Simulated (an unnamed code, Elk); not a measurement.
**Polarisability and absorbance of two-dimensional TiSe2 (model structure)**

Wanted: the polarisability per area and the absorbance of a TiSe2 (model structure) sheet. The cell was made here by substitution or stacking, whether or not such a phase is known. The cell is first relaxed with the unnamed code.

Method: DFT, PBE, all-electron APW+lo, Dirac cores, scalar-relativistic bands, independent-particle optical response without local fields, in Elk 11.2.3 (patched build).

This is a report of a sequence of runs, with most program output left out.

## Step 1: The structure

The cell holds 3 atoms: 2 Se and 1 Ti. Cell: a = 3.676 Å, b = 3.676 Å, c = 29.815 Å, α = 90.0°, β = 90.0°, γ = 120.0°. All S replaced by Se in a single layer of TiS2. Vacuum lies along c. The height across the vacuum is the one that the program set for its solve, not the one typed.

## Step 2: Relaxation

Spectra hang on bond lengths, so the cell is first brought to its minimum.

This step: DFT, PBE, plane-wave PAW, default files, scalar-relativistic, relaxation (unnamed code).

The input, input.yaml:

```yaml
crystal:
  lattice:
    - [3.6757282489, 2.9e-09, 0.0]
    - [-1.8378641269, 3.1832740395, 0.0]
    - [0.0, 0.0, 18.80316428]
  atoms:
    - { symbol: Se, position: [0.6666666667, 0.3333333333, 0.57997908] }
    - { symbol: Se, position: [0.3333333333, 0.6666666667, 0.42002092] }
    - { symbol: Ti, position: [0.0, 0.0, 0.50009908] }
  periodic: [true, true, false]
kpoints:
  mp_grid: { grid: [7, 7, 1] }
scf:
  occupations: { method: fermi_dirac, width: 0.05 }
hamiltonian:
  xc: pbe
output:
  forces: true
  stress: true
relax:
  f_tol: 0.02
  max_steps: 50
  cell: {}
```

Launch:

```bash
$ dft run input.yaml --threads 4 --pin off --max-ram 8192MiB --backend cpu --events-out ev --progress --plain --runs-dir out
```

The job ended after 11 s (4 threads of Arm Neoverse V1, shared host; peak memory 0.57 GiB).

With the open boundary the program solves in a cell lengthened to 29.8 Å along the normal; volumes below are of that cell.

Step by step:

```
step  energy less that of the first step (eV)  largest force component (eV/Å)  volume (Å³)
   1                                   0.0000                          0.0959       348.87
   2                                  -0.0768                          0.1292       327.53
   3                                  -0.0656                          0.4163       321.69
   4                                  -0.0808                          0.0135       324.43
   5                                  -0.0811                          0.0022       323.08
  6*                                  -0.0806                          0.0021       323.08
```

Relaxation steps marked * repeat the geometry before them on a plane-wave basis chosen anew for their cell, so energy and pressure can jump there. Relaxation step 3 was tried and not accepted.

The run keeps the 6 symmetry operations that it works with, so distortions that break them were not tested.

```
cell as run  before  after  change
      a (Å)   3.676  3.537  -3.8 %
      b (Å)   3.676  3.537  -3.8 %
```

The atoms that moved most (Å, along periodic axes as changes of fractional coordinates times the final cell, across vacuum about the mean position):

```
atom     dx     dy      dz  length
 Se1  0.000  0.000   0.047   0.047
 Se2  0.000  0.000  -0.046   0.046
```

The relaxed structure:

```xyz
3
Lattice="3.5373 0.0000 0.0000 -1.7686 3.0634 0.0000 0.0000 0.0000 29.8154" Properties=species:S:1:pos:R:3
Se    1.7686    1.0211   10.9525
Se    0.0000    2.0422    7.8519
Ti    0.0000    0.0000    9.4022
```

The relaxation ends with a largest force component of 0.0021 eV/Å.

## Step 3: Ground state

The self-consistent density comes first; it also tells whether there is a gap, which decides the occupations and the need for a Drude term.

This step: DFT, PBE, all-electron APW+lo, Dirac cores, scalar-relativistic bands, ground state (Elk 11.2.3 (patched build)).

The cell differs from the one that the last finished run ended in (c 29.815 → 18.803 Å).

The input, elk.in:

```
tasks
  0
  120

xctype
  20

nempty
  30

lorbcnd
  .true.

rgkmax
  7.0

swidth
  0.0018375

maxscl
  100

epsengy
  1e-05

sppath
  './'

avec
  6.684489819713 0.000000005210 0.000000000000
  -3.342244914368 5.788937992605 0.000000000000
  0.000000000000 0.000000000000 35.532830765546

atoms
  2
  'Se.in'
  2
  0.666666666667 0.333333333333 0.582450213500   0.000 0.000 0.000
  0.333333333333 0.666666666667 0.417549786500   0.000 0.000 0.000
  'Ti.in'
  1
  1.000000000000 1.000000000000 0.500000000000   0.000 0.000 0.000

ngridk
  18 18 1
```

Launch:

```bash
$ OMP_NUM_THREADS=4 elk
```

This step gave:

- total energy: -5714 Ha
- Fermi energy: -1.919 eV
- DOS at the Fermi level: 0.8671 states/eV/cell

There are states at the Fermi level within the smearing, so the occupations stay smeared and the carriers get a Drude term.

## Step 4: Independent particles

The spectrum is a sum over vertical transitions between filled and empty bands at the fixed density, so many empty bands are needed.

This step: DFT, PBE, all-electron APW+lo, Dirac cores, scalar-relativistic bands, independent-particle optical response without local fields (Elk 11.2.3 (patched build)).

elk.in, as its differences from that of step 3:

```diff
@@ -1,4 +1,10 @@
 tasks
-  0
-  120
+  121
+
+optcomp
+  1 1
+  3 3
+
+intraband
+  .true.
 
@@ -17,9 +23,7 @@
 swidth
-  0.0018375
+  0.0073499
 
-maxscl
-  100
-
-epsengy
-  1e-05
+wplot
+  400 100 0
+  0.0 0.55124
```

Launch:

```bash
$ OMP_NUM_THREADS=4 elk
```

Numbers from this step:

* strongest absorbance peak: 9.539 eV
* peak absorbance: 13.12 %

Table of absorbance of the free sheet, E ∥ x by photon energy; read off at these points:

photon energy (eV), absorbance of the free sheet, E ∥ x (%) and a bar from the least value:
```
     0.50        3.5 
     1.00        8.0 ##############
     1.16        9.7 ###################
     1.50        8.4 ###############
     2.00        4.4 ###
     2.50        5.7 #######
     3.00        6.7 ##########
     3.50       12.0 ###########################
     3.64       12.9 ##############################
     4.00       11.5 #########################
     4.50       11.4 #########################
     5.00        9.4 ###################
     5.50        7.3 ############
     6.00        5.0 #####
     6.50        4.0 ##
     7.00        5.1 #####
     7.50        7.4 ############
     8.00        8.6 ################
     8.50        9.9 ####################
     9.00       11.4 #########################
     9.50       13.1 ##############################
    10.00       12.7 #############################
    10.50       10.5 ######################
    11.00        9.8 ####################
    11.50        9.1 #################
    12.00        8.9 #################
    12.50        7.7 #############
    13.00        6.7 ##########
    13.50        6.9 ###########
    14.00        6.1 ########
    14.50        5.4 ######
```

The Im polarisability per area, E ∥ x has structure finer than the step of the table below, so its rows give means over 0.5 eV, whole bins alone (the curve runs from 0.3 to 15.0 eV). Peaks (eV: height): 1.12: 14.9, 3.60: 6.49.

The Im polarisability per area, E ∥ x by photon energy; means over each step:

photon energy (eV), Im polarisability per area, E ∥ x (Å) and a bar:
```
      1.0       13.1 ##############################
      1.5        9.1 ####################
      2.0        3.8 ########
      2.5        3.8 ########
      3.0        4.0 ########
      3.5        5.9 #############
      4.0        5.3 ###########
      4.5        4.4 #########
      5.0        3.3 #######
      5.5        2.3 ####
      6.0        1.4 ##
      6.5        1.1 #
      7.0        1.2 #
      7.5        1.6 ##
      8.0        1.8 ###
      8.5        2.0 ###
      9.0        2.2 ####
      9.5        2.4 ####
     10.0        2.3 ####
     10.5        1.8 ###
     11.0        1.6 ##
     11.5        1.4 ##
     12.0        1.3 ##
     12.5        1.0 #
     13.0        0.9 #
     13.5        0.9 #
     14.0        0.7 
     14.5        0.6
```

Re polarisability per area, E ∥ x against photon energy:

```
photon energy (eV)  Re polarisability per area, E ∥ x (Å)
               0.5                                  -4.12
               1.0                                   5.48
               1.5                                  -2.77
               2.0                                -0.0635
               2.5                                   1.63
               3.0                                   2.37
               3.5                                   2.14
               4.0                                 -0.365
               4.5                                 -0.928
               5.0                                  -1.72
               5.5                                  -1.70
               6.0                                  -1.07
               6.5                                 -0.474
               7.0                                  0.302
               7.5                                  0.302
               8.0                                  0.346
               8.5                                  0.253
               9.0                                 0.0681
               9.5                                 -0.310
              10.0                                 -0.827
              10.5                                  -1.14
              11.0                                 -0.992
              11.5                                  -1.06
              12.0                                  -1.09
              12.5                                  -1.12
              13.0                                  -1.04
              13.5                                 -0.954
              14.0                                  -1.05
              14.5                                 -0.966
```

## Step 5: Summary of results

| Item | Value |
| --- | --- |
| strongest absorbance peak | 9.54 eV |
| peak absorbance | 13.1 % |

In words: At this level (PBE, independent particles) the TiSe2 sheet is metallic or nearly so and absorbs 4.8 % of green light at normal incidence. In the base run the highest peak of the absorbance, the carriers’ rise at the lowest energies apart, is 13.1 % of normally incident light, at 9.54 eV (E ∥ x, up to 15 eV). The carriers' damping of 0.2 eV is typed, not computed; it shapes the response at the lowest energies. The run has no spin polarisation; magnetic order or correlation, untested here, could change the spectrum. The sum runs over mesh points, so small or evenly spaced maxima can still be ripples of the mesh. In the base run the cell is 18.8 Å high, and the in-plane polarisability is (ε − 1) times that height over 4π; a run in another cell uses its own height. Besides steps told in other documents, this task had 1 step that ran out of time; those not told in a step above aren't shown.

[Machine, clock and banner lines and Python warnings are left out of the logs.]

[Logs are printed without paths, hosts, clocks, repeated set-up lines and the standing remarks that a program may print on its own settings, such as how far it seeks lower states.]

[Hosts, paths, dates, database ids (printed as entryN), source tags and the programs' standing remarks are cut or masked in the printed files.]
